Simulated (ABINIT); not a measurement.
# Quasiparticle gap of Ag3SI (Pm-3m) in ABINIT, part 2 of 3

Wanted: ground state, empty states, screening and self-energy for Ag3SI (Pm-3m).

ABINIT 10.8.3; PBEsol and many-body steps on it, plane waves. Known limits of the many-body steps: not at the basis limit; mesh may overstate the screening; screening head approximate; d shell near the gap, gap tends to lie low; coarse k mesh.

So far. Step 2 (Ground state): The gap is indirect, with the least direct gap 0.22 eV higher.

### Step 3. Bands along the symmetry lines

Level of this step: DFT, PBEsol with spin-orbit coupling, plane waves, norm-conserving pseudopotentials (ABINIT).

Levels along a band path, at the cheap level, show where the edges lie and whether the meshes to come will hold them.

Contents of run.abi:

```
acell 3*1.0 Angstrom
rprim 
  4.890000000000 0.000000000000 0.000000000000
  0.000000000000 4.890000000000 0.000000000000
  0.000000000000 0.000000000000 4.890000000000
ntypat 3
znucl 47 16 53
natom 5
typat 1 1 1 2 3
xred 
  0.500000000000 0.500000000000 0.000000000000
  0.000000000000 0.500000000000 0.500000000000
  0.500000000000 0.000000000000 0.500000000000
  0.500000000000 0.500000000000 0.500000000000
  0.000000000000 0.000000000000 0.000000000000
pp_dirpath "pseudos"
pseudos "Ag.upf, S.upf, I.upf"
ecut 37
nspinor 2
iscf -2
irdden 1
kptopt 0
nkpt 26
kpt 
  0.00000000 0.00000000 0.00000000
  0.00000000 0.12500000 0.00000000
  0.00000000 0.25000000 0.00000000
  0.00000000 0.37500000 0.00000000
  0.00000000 0.50000000 0.00000000
  0.12500000 0.50000000 0.00000000
  0.25000000 0.50000000 0.00000000
  0.37500000 0.50000000 0.00000000
  0.50000000 0.50000000 0.00000000
  0.37500000 0.37500000 0.00000000
  0.25000000 0.25000000 0.00000000
  0.12500000 0.12500000 0.00000000
  0.00000000 0.00000000 0.00000000
  0.12500000 0.12500000 0.12500000
  0.25000000 0.25000000 0.25000000
  0.37500000 0.37500000 0.37500000
  0.50000000 0.50000000 0.50000000
  0.37500000 0.50000000 0.37500000
  0.25000000 0.50000000 0.25000000
  0.12500000 0.50000000 0.12500000
  0.00000000 0.50000000 0.00000000
  0.50000000 0.50000000 0.50000000
  0.50000000 0.50000000 0.37500000
  0.50000000 0.50000000 0.25000000
  0.50000000 0.50000000 0.12500000
  0.50000000 0.50000000 0.00000000
istwfk *1
nband 86
nbdbuf 6
tolwfr 1e-08
nstep 40
prtwf 0
prtvol 0
indata_prefix "in"
outdata_prefix "out"
tmpdata_prefix "tmp"
```

On the command line:

```bash
$ OMP_NUM_THREADS=1 mpirun -n 4 abinit run.abi > log
```

Numbers of over 12 decimals in the logs are rounded to 6 here.

The program printed:

```text
.Version 10.8.3 of ABINIT. v10.8.2 released Aug 2026.

 Symmetries : space group Pm -3 m (#221); Bravais cP (primitive cubic)
[... echo of the input left out ...]
== DATASET  1 ==================================================================
-   mpi_nproc: 4, omp_nthreads: 1 (-1 if OMP is not activated)

--- !DatasetInfo
iteration_state: {dtset: 1, }
dimensions: {natom: 5, nkpt: 26, mband: 86, nsppol: 1, nspinor: 2, nspden: 1, mpw: 8514, }
cutoff_energies: {ecut:  37.0, pawecutdg:  -1.0, }
electrons: {nelect:   7.00000000E+01, charge:   0.00000000E+00, occopt:   1.00000000E+00, tsmear:   1.00000000E-02, }

 Real(R)+Recip(G) space primitive vectors, cartesian coordinates (Bohr,Bohr^-1):
 R(1)=  9.2407608  0.0000000  0.0000000  G(1)=  0.1082162  0.0000000  0.0000000
 R(2)=  0.0000000  9.2407608  0.0000000  G(2)=  0.0000000  0.1082162  0.0000000
 R(3)=  0.0000000  0.0000000  9.2407608  G(3)=  0.0000000  0.0000000  0.1082162
 Unit cell volume ucvol=  7.8908389E+02 bohr^3
 Angles (23,13,12)=  9.00000000E+01  9.00000000E+01  9.00000000E+01 degrees

 getcut: wavevector=  0.0000  0.0000  0.0000  ngfft=  54  54  54
         ecut(hartree)=     37.000   => boxcut(ratio)=   2.13413

--- Pseudopotential description ------------------------------------------------
- Ag Generated using ONCVPSP code by D. R. Hamann
- 47.00000  19.00000  180509                  znucl, zion, pspdat
12 -116133 2 -1 1538                          pspcod,pspxc,lmax,lloc,mmax
     nproj     2     4     3     0
     spin-orbit psp
        nprojso     4     3     0
  pspatm : epsatm=   27.65903845
         --- l  ekb(1:nproj) -->
             0   -0.401281    9.562358
             1    3.398412   -0.136314   -0.004982    0.000061
             2   -1.637685   -0.399916   -0.000028
  spin-orbit 1    0.382171   -0.137591    0.014629   -0.000731
  spin-orbit 2    0.045122    0.011531   -0.000518
 pspatm: atomic psp has been read  and splines computed

- S Generated using ONCVPSP code by D. R. Hamann
- 16.00000   6.00000  180509                  znucl, zion, pspdat
12 -116133 2 -1 1146                          pspcod,pspxc,lmax,lloc,mmax
     nproj     2     3     2     0
     spin-orbit psp
        nprojso     3     3     0
  pspatm : epsatm=    8.72165897
         --- l  ekb(1:nproj) -->
             0    0.579683    6.834202
             1    3.284630    0.898160    0.000327
             2   -3.496773   -0.974222
  spin-orbit 1    0.096445   -0.028225    0.009538
  spin-orbit 2    0.001616    0.000365   -0.000196
 pspatm: atomic psp has been read  and splines computed

- I Generated using ONCVPSP code by D. R. Hamann
- 53.00000   7.00000  180509                  znucl, zion, pspdat
12 -116133 2 -1 1210                          pspcod,pspxc,lmax,lloc,mmax
     nproj     2     4     4     0
     spin-orbit psp
        nprojso     4     4     0
  pspatm : epsatm=   18.13292851
         --- l  ekb(1:nproj) -->
[...]
Non-SCF case, kpt   25 (  0.50000  0.50000  0.12500), residuals and eigenvalues=
[...]
5.1139E-01  5.1383E-01
 Non-SCF case, kpt   26 (  0.50000  0.50000  0.00000), residuals and eigenvalues=
[...]
5.1181E-01  5.1370E-01

--- !ResultsGS
iteration_state: {dtset: 1, }
comment   : Summary of ground state results
lattice_vectors:
- [  9.2407608,   0.0000000,   0.0000000, ]
- [  0.0000000,   9.2407608,   0.0000000, ]
- [  0.0000000,   0.0000000,   9.2407608, ]
lattice_lengths: [   9.24076,    9.24076,    9.24076, ]
lattice_angles: [ 90.000,  90.000,  90.000, ] # degrees, (23, 13, 12)
lattice_volume:   7.8908389E+02
convergence: {deltae:  0.000E+00, res2:  0.000E+00, residm:  9.987E-09, diffor:  0.000E+00, }
etotal    :  -4.88624521E+02
entropy   :   0.00000000E+00
fermie    :   2.18357014E-01
cartesian_stress_tensor: null
pressure_GPa: null
xred      :
- [  5.0000E-01,   5.0000E-01,   0.0000E+00, Ag]
- [  0.0000E+00,   5.0000E-01,   5.0000E-01, Ag]
- [  5.0000E-01,   0.0000E+00,   5.0000E-01, Ag]
- [  5.0000E-01,   5.0000E-01,   5.0000E-01,  S]
- [  0.0000E+00,   0.0000E+00,   0.0000E+00,  I]
cartesian_forces: null
force_length_stats: {min: null, max: null, mean: null, }

 Integrated electronic density in atomic spheres:
 ------------------------------------------------
 Atom  Sphere_radius  Integrated_density
[...]
================================================================================

 ----iterations are completed or convergence reached----

 Mean square residual over all n,k,spin=   57.657E-10; max=  99.875E-10
 reduced coordinates (array xred) for    5 atoms
[...]
0.500000000000      0.500000000000      0.500000000000
       0.000000000000      0.000000000000      0.000000000000

 cartesian coordinates (angstrom) at end:
    1      2.445000     2.445000     0.000000
    2      0.000000     2.445000     2.445000
    3      2.445000     0.000000     2.445000
    4      2.445000     2.445000     2.445000
    5      0.000000     0.000000     0.000000
 length scales=  1.889726125908  1.889726125908  1.889726125908 bohr
              =  1.000000000000  1.000000000000  1.000000000000 angstroms
 prteigrs : about to open file out_EIG
 Eigenvalues (hartree) for nkpt=  26  k points:
 kpt#   1, nband= 86, wtk=  1.00000, kpt=  0.0000  0.0000  0.0000 (reduced coord)
[...]
kpt#   2, nband= 86, wtk=  1.00000, kpt=  0.0000  0.1250  0.0000 (reduced coord)
[...]
kpt#   3, nband= 86, wtk=  1.00000, kpt=  0.0000  0.2500  0.0000 (reduced coord)
[...]
kpt#  25, nband= 86, wtk=  1.00000, kpt=  0.5000  0.5000  0.1250 (reduced coord)
[...]
0.44968    0.44968    0.49079    0.49080    0.51139    0.51383
 kpt#  26, nband= 86, wtk=  1.00000, kpt=  0.5000  0.5000  0.0000 (reduced coord)
[...]
0.17925    0.17925    0.20905    0.20905    0.21836    0.21836    0.24457    0.24457
   0.27936    0.27936    0.37681    0.37681    0.37776    0.37776    0.44647    0.44647
   0.45246    0.45246    0.49326    0.49331    0.51181    0.51370

== END DATASET(S) ==============================================================
================================================================================

 -outvars: echo values of variables after computation  --------
            nband          86
             nkpt          26
          spgroup         221
 [... the other variables as echoed above ...]

 Calculation completed.
```

It took 8.8 min on 4 MPI ranks of Arm Neoverse V1, shared host; peak memory 0.96 GiB.

Numbers from this step:

```
gap                        : 0.4917 eV
k of the valence top       : 0.5, 0.5, 0
k of the conduction bottom : 0, 0, 0
least direct gap           : 0.7132 eV
```

The gap is 0.492 eV, as in the run before at this level.

The electronic bands at the labelled points (eV, zero at the top of the highest filled band):

| point | band 67 | band 68 | band 69 | band 70 | band 71 | band 72 | band 73 | band 74 |
| --- | --- | --- | --- | --- | --- | --- | --- | --- |
| Γ | -1.61 | -1.61 | -1.61 | -1.61 | 0.49 | 0.49 | 1.77 | 1.77 |
| halfway | -1.64 | -1.64 | -1.37 | -1.37 | 1.82 | 1.82 | 1.98 | 1.98 |
| X | -1.58 | -1.58 | -1.19 | -1.19 | 2.35 | 2.35 | 3.07 | 3.07 |
| halfway | -0.82 | -0.82 | -0.66 | -0.66 | 1.57 | 1.57 | 2.91 | 2.91 |
| M | -0.25 | -0.25 | 0.00 | 0.00 | 0.71 | 0.71 | 1.66 | 1.66 |
| halfway | -1.19 | -1.19 | -0.86 | -0.86 | 1.85 | 1.85 | 2.70 | 2.70 |
| Γ | -1.61 | -1.61 | -1.61 | -1.61 | 0.49 | 0.49 | 1.77 | 1.77 |
| halfway | -1.02 | -1.02 | -0.51 | -0.51 | 2.90 | 2.90 | 3.24 | 3.24 |
| R | -1.29 | -1.29 | -1.14 | -1.14 | 4.40 | 4.40 | 4.84 | 4.84 |
| halfway | -0.71 | -0.71 | -0.34 | -0.34 | 2.48 | 2.48 | 3.08 | 3.08 |
| X | -1.58 | -1.58 | -1.19 | -1.19 | 2.35 | 2.35 | 3.07 | 3.07 |
| jump to R | -1.29 | -1.29 | -1.14 | -1.14 | 4.40 | 4.40 | 4.84 | 4.84 |
| halfway | -0.82 | -0.82 | -0.58 | -0.58 | 2.44 | 2.44 | 3.26 | 3.26 |
| M | -0.25 | -0.25 | 0.00 | 0.00 | 0.71 | 0.71 | 1.66 | 1.66 |

### Step 4. Empty states on the mesh, 2×2×2 mesh, 202 bands

The sums over transitions need many empty states on a uniform mesh; this step solves for them.

Contents of run.abi:

```
acell 3*1.0 Angstrom
rprim 
  4.890000000000 0.000000000000 0.000000000000
  0.000000000000 4.890000000000 0.000000000000
  0.000000000000 0.000000000000 4.890000000000
ntypat 3
znucl 47 16 53
natom 5
typat 1 1 1 2 3
xred 
  0.500000000000 0.500000000000 0.000000000000
  0.000000000000 0.500000000000 0.500000000000
  0.500000000000 0.000000000000 0.500000000000
  0.500000000000 0.500000000000 0.500000000000
  0.000000000000 0.000000000000 0.000000000000
pp_dirpath "pseudos"
pseudos "Ag.upf, S.upf, I.upf"
ecut 37
nspinor 2
ngkpt 2 2 2
nshiftk 1
shiftk 0 0 0
kptopt 1
chksymbreak 0
iscf -2
irdden 1
istwfk *1
nband 202
nbdbuf 18
tolwfr 1e-09
nstep 60
prtvol 0
indata_prefix "in"
outdata_prefix "out"
tmpdata_prefix "tmp"
```

The program printed:

```text
.Version 10.8.3 of ABINIT. v10.8.2 released Aug 2026.

 Symmetries : space group Pm -3 m (#221); Bravais cP (primitive cubic)
[... echo of the input left out ...]
== DATASET  1 ==================================================================
-   mpi_nproc: 4, omp_nthreads: 1 (-1 if OMP is not activated)

--- !DatasetInfo
iteration_state: {dtset: 1, }
dimensions: {natom: 5, nkpt: 4, mband: 202, nsppol: 1, nspinor: 2, nspden: 1, mpw: 8480, }
cutoff_energies: {ecut:  37.0, pawecutdg:  -1.0, }
electrons: {nelect:   7.00000000E+01, charge:   0.00000000E+00, occopt:   1.00000000E+00, tsmear:   1.00000000E-02, }

 Real(R)+Recip(G) space primitive vectors, cartesian coordinates (Bohr,Bohr^-1):
 R(1)=  9.2407608  0.0000000  0.0000000  G(1)=  0.1082162  0.0000000  0.0000000
 R(2)=  0.0000000  9.2407608  0.0000000  G(2)=  0.0000000  0.1082162  0.0000000
 R(3)=  0.0000000  0.0000000  9.2407608  G(3)=  0.0000000  0.0000000  0.1082162
 Unit cell volume ucvol=  7.8908389E+02 bohr^3
 Angles (23,13,12)=  9.00000000E+01  9.00000000E+01  9.00000000E+01 degrees

 getcut: wavevector=  0.0000  0.0000  0.0000  ngfft=  54  54  54
         ecut(hartree)=     37.000   => boxcut(ratio)=   2.13413

--- Pseudopotential description ------------------------------------------------
- Ag Generated using ONCVPSP code by D. R. Hamann
- 47.00000  19.00000  180509                  znucl, zion, pspdat
12 -116133 2 -1 1538                          pspcod,pspxc,lmax,lloc,mmax
     nproj     2     4     3     0
     spin-orbit psp
        nprojso     4     3     0
  pspatm : epsatm=   27.65903845
         --- l  ekb(1:nproj) -->
             0   -0.401281    9.562358
             1    3.398412   -0.136314   -0.004982    0.000061
             2   -1.637685   -0.399916   -0.000028
  spin-orbit 1    0.382171   -0.137591    0.014629   -0.000731
  spin-orbit 2    0.045122    0.011531   -0.000518
 pspatm: atomic psp has been read  and splines computed

- S Generated using ONCVPSP code by D. R. Hamann
- 16.00000   6.00000  180509                  znucl, zion, pspdat
12 -116133 2 -1 1146                          pspcod,pspxc,lmax,lloc,mmax
     nproj     2     3     2     0
     spin-orbit psp
        nprojso     3     3     0
  pspatm : epsatm=    8.72165897
         --- l  ekb(1:nproj) -->
             0    0.579683    6.834202
             1    3.284630    0.898160    0.000327
             2   -3.496773   -0.974222
  spin-orbit 1    0.096445   -0.028225    0.009538
  spin-orbit 2    0.001616    0.000365   -0.000196
 pspatm: atomic psp has been read  and splines computed

- I Generated using ONCVPSP code by D. R. Hamann
- 53.00000   7.00000  180509                  znucl, zion, pspdat
12 -116133 2 -1 1210                          pspcod,pspxc,lmax,lloc,mmax
     nproj     2     4     4     0
     spin-orbit psp
        nprojso     4     4     0
  pspatm : epsatm=   18.13292851
         --- l  ekb(1:nproj) -->
[...]
Non-SCF case, kpt    1 (  0.00000  0.00000  0.00000), residuals and eigenvalues=
  7.57E-10  9.03E-10  4.47E-10  7.63E-10  8.41E-10  9.98E-10  2.26E-10  3.84E-10
  3.74E-10  7.05E-10  3.50E-10  9.93E-10  2.43E-10  3.83E-10  2.98E-10  4.29E-10
  6.95E-10  8.58E-10  2.35E-10  2.60E-10  7.92E-10  9.82E-10  6.19E-10  9.81E-10
[...]
1.37E-05  1.17E-04
 -3.1295E+00 -3.1295E+00 -3.1295E+00 -3.1295E+00 -3.1295E+00 -3.1295E+00
 -1.9200E+00 -1.9200E+00 -1.9200E+00 -1.9200E+00 -1.9198E+00 -1.9198E+00
 -1.7336E+00 -1.7336E+00 -1.7332E+00 -1.7332E+00 -1.7332E+00 -1.7332E+00
[...]
1.3190E+00  1.3190E+00  1.3190E+00  1.3190E+00  1.3615E+00  1.3615E+00
  1.3615E+00  1.3615E+00  1.3631E+00  1.3631E+00  1.3631E+00  1.3631E+00
  1.4309E+00  1.4310E+00  1.4312E+00  1.4314E+00
 prteigrs : prtvol=0 or 1, do not print more k-points.

--- !ResultsGS
iteration_state: {dtset: 1, }
comment   : Summary of ground state results
lattice_vectors:
- [  9.2407608,   0.0000000,   0.0000000, ]
- [  0.0000000,   9.2407608,   0.0000000, ]
- [  0.0000000,   0.0000000,   9.2407608, ]
lattice_lengths: [   9.24076,    9.24076,    9.24076, ]
lattice_angles: [ 90.000,  90.000,  90.000, ] # degrees, (23, 13, 12)
lattice_volume:   7.8908389E+02
convergence: {deltae:  0.000E+00, res2:  0.000E+00, residm:  9.990E-10, diffor:  0.000E+00, }
etotal    :  -4.88624521E+02
entropy   :   0.00000000E+00
fermie    :   2.18357014E-01
cartesian_stress_tensor: null
pressure_GPa: null
xred      :
- [  5.0000E-01,   5.0000E-01,   0.0000E+00, Ag]
- [  0.0000E+00,   5.0000E-01,   5.0000E-01, Ag]
- [  5.0000E-01,   0.0000E+00,   5.0000E-01, Ag]
- [  5.0000E-01,   5.0000E-01,   5.0000E-01,  S]
- [  0.0000E+00,   0.0000E+00,   0.0000E+00,  I]
cartesian_forces: null
force_length_stats: {min: null, max: null, mean: null, }

 Integrated electronic density in atomic spheres:
 ------------------------------------------------
 Atom  Sphere_radius  Integrated_density
[...]
================================================================================

 ----iterations are completed or convergence reached----

 Mean square residual over all n,k,spin=   52.923E-11; max=  99.895E-11
 reduced coordinates (array xred) for    5 atoms
[...]
0.500000000000      0.500000000000      0.500000000000
       0.000000000000      0.000000000000      0.000000000000

 cartesian coordinates (angstrom) at end:
[...]
4      2.445000     2.445000     2.445000
    5      0.000000     0.000000     0.000000
 length scales=  1.889726125908  1.889726125908  1.889726125908 bohr
              =  1.000000000000  1.000000000000  1.000000000000 angstroms
 prteigrs : about to open file out_EIG
 Eigenvalues (hartree) for nkpt=   4  k points:
 kpt#   1, nband=202, wtk=  0.12500, kpt=  0.0000  0.0000  0.0000 (reduced coord)
[...]
1.30619    1.30619    1.31899    1.31899    1.31899    1.31899    1.36152    1.36152
   1.36152    1.36152    1.36306    1.36306    1.36308    1.36308    1.43090    1.43103
   1.43124    1.43141
 prteigrs : prtvol=0 or 1, do not print more k-points.

== END DATASET(S) ==============================================================
================================================================================

 -outvars: echo values of variables after computation  --------
            nband         202
             nkpt           4
          spgroup         221
 [... the other variables as echoed above ...]

 Calculation completed.
```

Run time: 4 min. Hardware: 4 MPI ranks; peak memory 0.63 GiB; 16 min of CPU time.

Numbers from this step:

| Quantity | Value |
| --- | --- |
| gap | 0.4917 eV |
| k of the valence top | 0.5, 0.5, 0 |
| k of the conduction bottom | 0, 0, 0 |
| least direct gap | 0.7132 eV |
| k points computed | 4 |
| lowest point of the top converged band, above the valence top | 29.60 eV |

On this mesh the gap is 0.492 eV.

### Step 5. Screening, 2×2×2 mesh, 184 bands, screening to 98 eV

The RPA dielectric matrix is built and inverted for each q.

This step: RPA screening on PBEsol with spin-orbit coupling, plane waves, norm-conserving pseudopotentials.

run.abi, as its differences from that of step 4:

```diff
@@ -24,10 +24,11 @@
 chksymbreak 0
-iscf -2
-irdden 1
 istwfk *1
-nband 202
-nbdbuf 18
-tolwfr 1e-09
-nstep 60
-prtvol 0
+occopt 1
+irdwfk 1
+optdriver 3
+nband 184
+ecuteps 3.6
+inclvkb 0
+awtr 1
+symchi 1
 indata_prefix "in"
```

The program printed:

```text
.Version 10.8.3 of ABINIT. v10.8.2 released Aug 2026.

 Symmetries : space group Pm -3 m (#221); Bravais cP (primitive cubic)
[... echo of the input left out ...]
== DATASET  1 ==================================================================
-   mpi_nproc: 4, omp_nthreads: 1 (-1 if OMP is not activated)

--- !DatasetInfo
iteration_state: {dtset: 1, }
dimensions: {natom: 5, nkpt: 4, mband: 184, nsppol: 1, nspinor: 2, nspden: 1, mpw: 8480, }
cutoff_energies: {ecut:  37.0, pawecutdg:  -1.0, }
electrons: {nelect:   7.00000000E+01, charge:   0.00000000E+00, occopt:   1.00000000E+00, tsmear:   1.00000000E-02, }

 SCREENING: Calculation of the susceptibility and dielectric matrices

 Based on a program developped by R.W. Godby, V. Olevano, G. Onida, and L. Reining.
 Incorporated in ABINIT by V. Olevano, G.-M. Rignanese, and M. Torrent.
.Using double precision arithmetic ; gwpc =  8

[... cell and pseudopotentials left out ...]
--------------------------------------------------------------------------------

 ==== K-mesh for the wavefunctions ====
 Number of points in the irreducible wedge :     4
[... list of points left out ...]
 Together with 48 symmetry operations and time-reversal symmetry
 yields     8 points in the full Brillouin Zone.

 ==== Q-mesh for the screening function ====
 Number of points in the irreducible wedge :     4
[... list of points left out ...]
 Together with 48 symmetry operations and time-reversal symmetry
 yields     8 points in the full Brillouin Zone.

 setmesh: FFT mesh size selected  =    36x   36x   36
          total number of points  =        46656

 vcoul_init : cutoff-mode = AUXILIARY_FUNCTION
 q-points for optical limit:   1
     1)      0.000010    0.000020    0.000030

- screening: taking advantage of time-reversal symmetry
- Maximum band index for partially occupied states nbvw = 70
- Remaining bands to be divided among processors   nbcw = 114
- Number of bands treated by each node ~28

 Number of electrons calculated from density =   70.0000; Expected =   70.0000
 average of density, n =  0.088710
 r_s =    1.3910
 omega_plasma =   28.7305 [eV]

 calculating chi0 at frequencies [eV] :
  1    0.000000E+00    0.000000E+00
  2    0.000000E+00    2.873049E+01

--------------------------------------------------------------------------------
  q-point number  1        q = ( 0.000000, 0.000000, 0.000000) [r.l.u.]
--------------------------------------------------------------------------------
[... chi0 elements left out ...]
 For q-point:  0.000010 0.000020 0.000030
  dielectric constant =  26.2018
  dielectric constant without local fields =  27.9338

  Average fulfillment of the sum rule on Im[epsilon] for q-point    1 :     31.61  [%]
[... wings left out ...]
  q-point number  2        q = ( 0.500000, 0.000000, 0.000000) [r.l.u.]
--------------------------------------------------------------------------------
[... chi0 elements left out ...]
  Average fulfillment of the sum rule on Im[epsilon] for q-point    2 :     38.47  [%]

 [... 2 further q-points ...]
```

The job ended after 86 s (4 MPI ranks; peak memory 3 GiB).

Numbers from this step:

| Property | Result |
| --- | --- |
| ε∞ with local fields, on this mesh, along the program's q direction | 26.20 |
| the same without local fields | 27.93 |
| plasma frequency | 28.73 eV |
| plane waves in the screening matrix | 251 |

Local fields lower ε∞ by 6 %. On a Γ-centred mesh this coarse the value itself is usually too large, while a short band sum pulls it down.

(Part 2 of 3 ends here.)

[Paths, hosts, dates, memory and timing lines, banners, echoed tables and standing remarks are left out of the program output.]

[Logs are printed without paths, hosts, clocks, repeated set-up lines and the standing remarks that a program may print on its own settings, such as how far it seeks lower states.]

[Runs of the session that timed out or met a known fault of the program may be left out.]

[Hosts, paths, dates, database ids (printed as entryN), source tags and the programs' standing remarks are cut or masked in the printed files.]

[G0W0 gaps are taken among the corrected bands and points alone; a level outside them can change the order at an edge.]

[Where the unnamed code stands beside ABINIT at settings called matched, ABINIT's density can come from a denser mesh and the files from another edition; pairs whose starting gaps differed by over 0.03 eV were left out, so agreement reads better than it is.]
